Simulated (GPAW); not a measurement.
# Cost against accuracy in the optics of NaF (Villiaumite)

Aim: to see which settings the spectrum of NaF (Villiaumite) depends on, and what each costs.

Calculated with GPAW 26.7.0; DFT, LDA, plane-wave PAW (GPAW data sets), scalar-relativistic, RPA, optical limit.

## 1. The starting structure

The structure is cubic, space group Fm-3m (No. 225). The conventional cell has a = 4.640 Å, b = 4.640 Å, c = 4.640 Å, α = 90.00°, β = 90.00°, γ = 90.00°. Na has 6 F at 2.32 Å nearest. Nearest to F lie 6 Na at 2.32 Å. Farther neighbours and most contacts between anions are not listed.

## 2. Ground state

First the ground state: is it a metal or has it a gap?

This step: DFT, LDA, plane-wave PAW (GPAW data sets), scalar-relativistic, ground state (GPAW 26.7.0).

gs.py reads:

```python
from ase import Atoms
from ase.dft.bandgap import bandgap
from gpaw import GPAW, PW, FermiDirac

atoms = Atoms(['Na', 'F'],
              cell=[[0.000000000000, 2.320000000000, 2.320000000000],
                    [2.320000000000, 0.000000000000, 2.320000000000],
                    [2.320000000000, 2.320000000000, 0.000000000000]],
              scaled_positions=[[0.000000000000, 0.000000000000, 0.000000000000],
                                [0.500000000000, 0.500000000000, 0.500000000000]],
              pbc=[True, True, True])
atoms.calc = GPAW(mode=PW(400), xc='LDA', kpts={'size': (8, 8, 8), 'gamma': True},
                  occupations=FermiDirac(0.05), maxiter=150, txt='gs.txt')
print('energy (eV)', atoms.get_potential_energy())
print('Fermi level (eV)', atoms.calc.get_fermi_level())
print('valence electrons', atoms.calc.get_number_of_electrons())
print('gap (eV)', bandgap(atoms.calc, output=None)[0])
print('direct gap (eV)', bandgap(atoms.calc, direct=True, output=None)[0])
atoms.calc.write('gs.gpw')
```

Started as:

```sh
$ OMP_NUM_THREADS=1 python gs.py
```

Numbers of over 12 decimals in the logs are rounded to 6 here.

Log:

```text
__  _  _
 | _ |_)|_||  |
 |__||  | ||/\| - 26.7.0

Versions:
  Python: 3.12.14
  ASE:    3.29.0
  Numpy:  2.5.5
  Scipy:  1.18.1
  Libxc:  7.0.0

Input parameters:
  mode=PW(ecut=400.0),
  kpts=MonkhorstPack(size=(8, 8, 8), gamma=True),
  maxiter=150,
  occupations=Occupations(name='fermi-dirac', width=0.05, fixmagmom=False),
  xc=XC(name='LDA')

Diagonalizing LCAO Hamiltonian
Converting LCAO to pw mode

[...]
|          1 |       -20.952 |     2.000 |
|          2 |       -20.952 |     2.000 |
[...]
|          9 |        24.530 |     0.000 |
|         10 |        24.530 |     0.000 |

Gap: 5.912 eV
Transition (v -> c):
  (s=0, k=0, n=6, [0.00, 0.00, 0.00]) -> (s=0, k=0, n=7, [0.00, 0.00, 0.00])
No difference between direct/indirect transitions

--- standard output ---
energy (eV) -8.153554
Fermi level (eV) -0.204313
valence electrons 14.0
gap (eV) 5.911788
direct gap (eV) 5.911788
[key lines of the parts left out:]
Converged in 8 steps
Free energy:      -8.153554
dipole moment: (-4.363573, -4.363573, -4.363573)  # |e|*Ang
```

Run time: 3.1 s. Hardware: 1 thread of Arm Neoverse V2, shared host; peak memory 0.12 GiB.

Read-outs, printed or worked out from the files:

| Quantity | Value |
| --- | --- |
| energy | -8.154 eV |
| Fermi energy | -0.2043 eV |
| gap on the k-mesh | 5.912 eV |
| direct gap on the mesh | 5.912 eV |
| electrons | 14 |

There is a gap, 5.91 eV on this mesh (points off the mesh can give less), so no carriers' term is needed.

## 3. Bands for the response

The response needs many more empty bands than the density does.

This step: DFT, LDA, plane-wave PAW (GPAW data sets), scalar-relativistic, bands at fixed density (GPAW 26.7.0).

nscf.py reads:

```python
from ase.dft.bandgap import bandgap
from gpaw import GPAW, FermiDirac

calc = GPAW('gs.gpw').fixed_density(kpts={'size': (16, 16, 16), 'gamma': True}, nbands=28, convergence={'bands': 22},
                                    occupations=FermiDirac(0.001), txt='nscf.txt')
print('gap (eV)', bandgap(calc, output=None)[0])
print('direct gap (eV)', bandgap(calc, direct=True, output=None)[0])
print('top band over the Fermi level (eV)', min(calc.get_eigenvalues(kpt=k)[21] for k in range(len(calc.get_ibz_k_points()))) - calc.get_fermi_level())
calc.write('full.gpw', mode='all')
```

Started as:

```sh
$ OMP_NUM_THREADS=1 python nscf.py
```

Log:

```text
Diagonalizing LCAO Hamiltonian
Converting LCAO to pw mode
convergence criteria:
- Maximum integral of absolute [eigenst]ate change: 4e-08 eV^2 / valence electron
maximum number of iterations: 150

SCF iterations
|iter     |      energy | eigst |  dens |
|iter:   1||             | +3.04 |       |
|iter:   2||             | +1.08 |       |
|iter:   3||             | -1.48 |       |
|iter:   4||             | -3.26 |       |
|iter:   5||             | -5.12 |       |
|iter:   6||             | -6.56 |       |
|iter:   7||             | -7.48c|       |
SCF steps: 7
  __  _  _
 | _ |_)|_||  |
 |__||  | ||/\| - 26.7.0

Versions:
  Python: 3.12.14
  ASE:    3.29.0
  Numpy:  2.5.5
  Scipy:  1.18.1
  Libxc:  7.0.0

Input parameters:
  mode=PW(ecut=400.0),
  convergence={'bands': 22},
  gpts=array([16, 16, 16]),
  kpts=MonkhorstPack(size=(16, 16, 16), gamma=True),
  maxiter=150,
  nbands=28,
  occupations=Occupations(name='fermi-dirac', width=0.001, fixmagmom=False),
  parallel={},
  xc=XC(name='LDA')

--- standard output ---
gap (eV) 5.911788
direct gap (eV) 5.911788
top band over the Fermi level (eV) 36.795133
```

It took 21 s on 1 thread; peak memory 0.17 GiB.

## 4. Dielectric function, RPA

Transitions between filled and empty bands, summed over the zone, give the optical response, so mesh, band count and broadening shape it.

The induced potential is part of this response.

This step: DFT, LDA, plane-wave PAW (GPAW data sets), scalar-relativistic, RPA, optical limit (GPAW 26.7.0).

df.py reads:

```python
from gpaw.response.df import DielectricFunction

df = DielectricFunction('full.gpw', frequencies={'type': 'nonlinear', 'domega0': 0.03, 'omega2': 8},
                        ecut=50,
                        eta=0.1,
                        nbands=22,
                        txt='df.txt')
for direction in ['x']:
    df.get_dielectric_function(xc='RPA', direction=direction, filename=f'df_{direction}.csv')
```

Started as:

```sh
$ OMP_NUM_THREADS=1 python df.py
```

Log:

```text
Using integrator: PointIntegrator
NonLinearFrequencyDescriptor(from 0.000 to 68.379 eV, 503 points)
Nonperiodic BCs:  [False False False]
Using integrator: PointIntegrator
NonLinearFrequencyDescriptor(from 0.000 to 68.379 eV, 503 points)
Nonperiodic BCs:  [False False False]

Calculating chi0 body with:
    Ground state adapter containing:
    Number of spins: 1
    Number of kpoints: 4096
    Number of irreducible kpoints: 145
    Number of completely occupied states: 7
    Number of partially occupied states: 7

    Linear response parametrization:
    q_c: [0.0, 0.0, 0.0]
[...]
Calculating chi0 optical extensions with:
    Ground state adapter containing:
    Number of spins: 1
    Number of kpoints: 4096
    Number of irreducible kpoints: 145
    Number of completely occupied states: 7
    Number of partially occupied states: 7

    Linear response parametrization:
    Number of frequency points: 503
    Planewave cutoff: 50.0
    Number of bands: 22
    Number of planewaves: 15
    Broadening (eta): 0.1
Integrating chi0 head and wings.

Symmetries of q_c:
    Direct symmetries (Uq -> q): 48
    Indirect symmetries (TUq -> q): 0
In total 48 allowed symmetries.

145 groups of equivalent kpoints. 96.4599609375% reduction.

Integral kind: spectral function wings
```

Run time: 4.9 s. Hardware: 1 thread; peak memory 0.2 GiB.

This step gave:

```
electronic dielectric constant ε∞, mean over x, y and z (by symmetry where fewer were run) : 1.824
main peak of Im epsilon, first axis                                                        : 13.47 eV
centre of weight of the strongest loss peak in the window                                  : 20.75 eV
```

The Im ε, E ∥ x has structure finer than the step of the table below, so its rows give means over 1 eV, whole bins alone (the curve runs from 0 to 25.0 eV). Peaks (eV: height): 7.5: 0.837, 9.2: 0.920, 9.9: 1.01, 10.6: 1.22, 13.5: 1.78, 20.1: 1.21.

Values under the direct gap are tails of Lorentzian lines. Table of Im ε, E ∥ x by photon energy; means over each step:

photon energy (eV), Im ε, E ∥ x and a bar:
```
        1       0.00 
        2       0.00 
        3       0.00 
        4       0.01 
        5       0.02 
        6       0.23 #####
        7       0.58 #############
        8       0.73 #################
        9       0.77 ##################
       10       0.88 ####################
       11       0.99 #######################
       12       0.71 ################
       13       0.98 ######################
       14       1.31 ##############################
       15       0.78 ##################
       16       0.73 #################
       17       0.64 ###############
       18       0.61 ##############
       19       0.86 ####################
       20       1.01 #######################
       21       0.51 ############
       22       0.44 ##########
       23       0.42 ##########
       24       0.41 #########
```

## 5. Local-field cutoff, 130 eV

The size of the dielectric matrix is changed.

df.py: that of step 4 with these lines changed.

```diff
@@ -3,3 +3,3 @@
 df = DielectricFunction('full.gpw', frequencies={'type': 'nonlinear', 'domega0': 0.03, 'omega2': 8},
-                        ecut=50,
+                        ecut=130,
                         eta=0.1,
```

Started as:

```sh
$ OMP_NUM_THREADS=1 python df.py
```

Log:

```text
Using integrator: PointIntegrator
NonLinearFrequencyDescriptor(from 0.000 to 68.379 eV, 503 points)
Nonperiodic BCs:  [False False False]
Using integrator: PointIntegrator
NonLinearFrequencyDescriptor(from 0.000 to 68.379 eV, 503 points)
Nonperiodic BCs:  [False False False]

Calculating chi0 body with:
    Ground state adapter containing:
    Number of spins: 1
    Number of kpoints: 4096
    Number of irreducible kpoints: 145
    Number of completely occupied states: 7
    Number of partially occupied states: 7

    Linear response parametrization:
    q_c: [0.0, 0.0, 0.0]
[...]
Calculating chi0 optical extensions with:
    Ground state adapter containing:
    Number of spins: 1
    Number of kpoints: 4096
    Number of irreducible kpoints: 145
    Number of completely occupied states: 7
    Number of partially occupied states: 7

    Linear response parametrization:
    Number of frequency points: 503
    Planewave cutoff: 130.0
    Number of bands: 22
    Number of planewaves: 65
    Broadening (eta): 0.1
Integrating chi0 head and wings.

Symmetries of q_c:
    Direct symmetries (Uq -> q): 48
    Indirect symmetries (TUq -> q): 0
In total 48 allowed symmetries.

145 groups of equivalent kpoints. 96.4599609375% reduction.

Integral kind: spectral function wings
```

Elapsed: 6 s, on 1 thread; peak memory 0.29 GiB.

Numbers from this step:

| Item | Value |
| --- | --- |
| electronic dielectric constant ε∞, mean over x, y and z (by symmetry where fewer were run) | 1.817 |
| main peak of Im epsilon, first axis | 13.48 eV |
| centre of weight of the strongest loss peak in the window | 20.74 eV |

The Im ε has structure finer than the step of the table below, so its rows give means over 0.5 eV, whole bins alone (the curve runs from 0 to 25.0 eV). Peaks (eV: height): base run 7.50: 0.837, 9.15: 0.920, 9.89: 1.01, 10.59: 1.22, 13.51: 1.78, 20.06: 1.21; local-field cutoff, 130 eV 7.55: 0.780, 9.15: 0.903, 9.89: 1.01, 10.59: 1.25, 13.51: 1.78, 20.06: 1.20.

The runs together. Im ε against photon energy; means over each step:

```tsv
photon energy (eV)	base run	local-field cutoff, 130 eV
0.5	6.1e-4	5.9e-4
1.0	0.00124	0.00120
1.5	0.00192	0.00186
2.0	0.00269	0.00261
2.5	0.00360	0.00348
3.0	0.00472	0.00456
3.5	0.00619	0.00596
4.0	0.00826	0.00791
4.5	0.0115	0.0110
5.0	0.0177	0.0167
5.5	0.0366	0.0342
6.0	0.220	0.202
6.5	0.461	0.422
7.0	0.606	0.560
7.5	0.685	0.636
8.0	0.693	0.647
8.5	0.742	0.710
9.0	0.818	0.789
9.5	0.770	0.752
10.0	0.885	0.886
10.5	1.04	1.06
11.0	0.992	1.06
11.5	0.841	0.919
12.0	0.687	0.743
12.5	0.624	0.655
13.0	0.851	0.862
13.5	1.65	1.64
14.0	1.28	1.29
14.5	0.927	0.937
15.0	0.781	0.786
15.5	0.719	0.715
16.0	0.729	0.718
16.5	0.685	0.672
17.0	0.642	0.630
17.5	0.599	0.591
18.0	0.618	0.611
18.5	0.682	0.677
19.0	0.899	0.892
19.5	0.979	0.972
20.0	1.11	1.10
20.5	0.702	0.699
21.0	0.488	0.483
21.5	0.473	0.468
22.0	0.460	0.455
22.5	0.392	0.386
23.0	0.416	0.406
23.5	0.457	0.446
24.0	0.413	0.407
24.5	0.316	0.314
```

ε∞ stays at 1.82, the main peak stays at 13.5 eV and the centre of weight of the strongest loss peak stays at 20.7 eV, at about the same cost with the bands' step included (this step alone took 6 s, against 4.9 s).

## 6. Tetrahedron sum

Tetrahedron integration interpolates energies linearly between mesh points.

df.py: that of step 5 with these lines changed.

```diff
@@ -3,5 +3,6 @@
 df = DielectricFunction('full.gpw', frequencies={'type': 'nonlinear', 'domega0': 0.03, 'omega2': 8},
-                        ecut=130,
+                        ecut=50,
                         eta=0.1,
                         nbands=22,
+                        integrationmode='tetrahedron integration',
                         txt='df.txt')
```

Started as:

```sh
$ OMP_NUM_THREADS=1 python df.py
```

Log:

```text
Using integrator: TetrahedronIntegrator
NonLinearFrequencyDescriptor(from 0.000 to 68.379 eV, 503 points)
Nonperiodic BCs:  [False False False]
Using integrator: TetrahedronIntegrator
NonLinearFrequencyDescriptor(from 0.000 to 68.379 eV, 503 points)
Nonperiodic BCs:  [False False False]

Calculating chi0 body with:
    Ground state adapter containing:
    Number of spins: 1
    Number of kpoints: 4096
    Number of irreducible kpoints: 145
    Number of completely occupied states: 7
    Number of partially occupied states: 7

    Linear response parametrization:
[...]
Calculating chi0 optical extensions with:
    Ground state adapter containing:
    Number of spins: 1
    Number of kpoints: 4096
    Number of irreducible kpoints: 145
    Number of completely occupied states: 7
    Number of partially occupied states: 7

    Linear response parametrization:
    Number of frequency points: 503
    Planewave cutoff: 50.0
    Number of bands: 22
    Number of planewaves: 15
    Broadening (eta): 0.1
Integrating chi0 head and wings.

Symmetries of q_c:
    Direct symmetries (Uq -> q): 48
    Indirect symmetries (TUq -> q): 0
In total 48 allowed symmetries.

145 groups of equivalent kpoints. 96.4599609375% reduction.
```

Elapsed: 6.6 s, on 1 thread; peak memory 0.21 GiB.

Read-outs, printed or worked out from the files:

| Quantity | Value |
| --- | --- |
| electronic dielectric constant ε∞, mean over x, y and z (by symmetry where fewer were run) | 1.822 |

The tetrahedron sum gives smoother curves; where it departs from the point sum, at least one of the two isn't converged on this mesh.

The Im ε has structure finer than the step of the table below, so its rows give means over 0.5 eV, whole bins alone (the curve runs from 0 to 25.0 eV). Peaks (eV: height): base run 7.50: 0.837, 9.15: 0.920, 9.89: 1.01, 10.59: 1.22, 13.51: 1.78, 20.06: 1.21; tetrahedron sum 10.74: 1.09, 13.51: 1.77, 19.94: 1.19.

The runs together. The Im ε by photon energy; means over each step:

```tsv
photon energy (eV)	base run	tetrahedron sum
0.5	6.1e-4	6.0e-4
1.0	0.00124	0.00122
1.5	0.00192	0.00189
2.0	0.00269	0.00265
2.5	0.00360	0.00354
3.0	0.00472	0.00463
3.5	0.00619	0.00605
4.0	0.00826	0.00803
4.5	0.0115	0.0111
5.0	0.0177	0.0167
5.5	0.0366	0.0320
6.0	0.220	0.180
6.5	0.461	0.458
7.0	0.606	0.590
7.5	0.685	0.665
8.0	0.693	0.715
8.5	0.742	0.755
9.0	0.818	0.785
9.5	0.770	0.821
10.0	0.885	0.882
10.5	1.04	1.01
11.0	0.992	1.02
11.5	0.841	0.856
12.0	0.687	0.714
12.5	0.624	0.634
13.0	0.851	0.842
13.5	1.65	1.62
14.0	1.28	1.26
14.5	0.927	0.918
15.0	0.781	0.763
15.5	0.719	0.731
16.0	0.729	0.742
16.5	0.685	0.692
17.0	0.642	0.635
17.5	0.599	0.611
18.0	0.618	0.606
18.5	0.682	0.693
19.0	0.899	0.893
19.5	0.979	1.01
20.0	1.11	1.11
20.5	0.702	0.661
21.0	0.488	0.483
21.5	0.473	0.487
22.0	0.460	0.475
22.5	0.392	0.372
23.0	0.416	0.403
23.5	0.457	0.455
24.0	0.413	0.420
24.5	0.316	0.338
```

ε∞ stays at 1.82, the main peak stays at 13.5 eV and the centre of weight of the strongest loss peak stays at 20.7 eV, at about the same cost with the bands' step included (this step alone took 6.6 s, against 4.9 s).

(Continued in part 2 of 2.)

[Machine, clock and banner lines and Python warnings are left out of the logs.]

[Logs are printed without paths, hosts, clocks, repeated set-up lines and the standing remarks that a program may print on its own settings, such as how far it seeks lower states.]

[Hosts, paths, dates, database ids (printed as entryN), source tags and the programs' standing remarks are cut or masked in the printed files.]
